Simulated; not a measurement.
## HfC (Fm-3m): in-plane stress against strain, fitted and tested on a withheld row

The database entry behind the starting cell differs from later determinations by our own check (about 0.2 % long), so it need not match the best structure at ambient conditions.

System: HfC (Fm-3m), 1 C and 1 Hf in the cell. From the study “HfC (Fm-3m) under biaxial strain in the (001) plane”.

Method: DFT LDA, scalar-relativistic, plane waves, PAW; PAW set soft_1. Settings shared by all rows: cutoff 420 eV. Spin-orbit coupling is left out, which can matter for the heavy elements here. The PAW files were made for PBE; the program adapts parts of them to the functional of the run, but their partial waves stay those of PBE, an approximation that was not tested in this session. Only the zone centre was solved, so an instability at another wavevector cannot show here.

Stress is positive in compression; energies are extrapolated to zero smearing, and E0 is that at rest; the edges not held and the atoms are relaxed in each cell; all runs use 16×16×16 k points and Methfessel-Paxton smearing of 0.2 eV.

Results; the value marked ? is withheld:

| strain (%) | in-plane stress (GPa) |
| --- | --- |
| -4 | 32.08 |
| -3 | 22.64 |
| -2 | 14.19 |
| -1 | 6.68 |
| 0 | 0.01 |
| 1 | ? |
| 2 | -11.30 |
| 3 | -16.06 |
| 4 | -20.26 |

Q: What in-plane stress should the row at strain = 1 % hold? Fit a suitable law to the other rows.

**Law.** Hooke's law makes the stress proportional to the strain at first, and higher-order elasticity bends the line, so a cubic is fitted; stress is positive in compression. In symbols, σ = c0 + c1 x + c2 x² + c3 x³, x in %, with in-plane stress in GPa.

**Fit.** Least squares on 8 rows gives c0 = -0.023784, c1 = -6.3216, c2 = 0.37008 and c3 = -0.013862.

| strain (%) | computed | fit | computed − fit |
| --- | --- | --- | --- |
| -4 | 32.08 | 32.071 | 0.009 |
| -3 | 22.64 | 22.646 | -0.006 |
| -2 | 14.19 | 14.211 | -0.021 |
| -1 | 6.68 | 6.682 | -0.002 |
| 0 | 0.01 | -0.024 | 0.034 |
| 2 | -11.30 | -11.298 | -0.002 |
| 3 | -16.06 | -16.032 | -0.028 |
| 4 | -20.26 | -20.276 | 0.016 |

The slope at zero strain gives a biaxial modulus of −100 c1 = 632 GPa in the (001) plane.

**Prediction.** At strain = 1 % the law predicts -5.989 GPa. The computed value is -5.96 GPa, 0.029 above the prediction. The row lies between fitted rows, so this is an interpolation. The miss is 1.6 times the rms residual of the fit, 0.018.

Measured cost of this study's runs, whether or not they are used above (LDA, HfC, 2 atoms, cutoff 420 eV), all on 4 threads of Arm Neoverse V1, shared host:

| run | k-mesh | runs | wall time |
| --- | --- | --- | --- |
| cell relaxation | 8×8×8 | 1 | 2.1 s |
| cell relaxation | 16×16×16 | 10 | 3.2 to 17 s each |
| DFPT phonons | 16×16×16 | 9 | 16 to 40 s each |

[Hosts, paths, dates, database ids (printed as entryN), source tags and the programs' standing remarks are cut or masked in the printed files.]
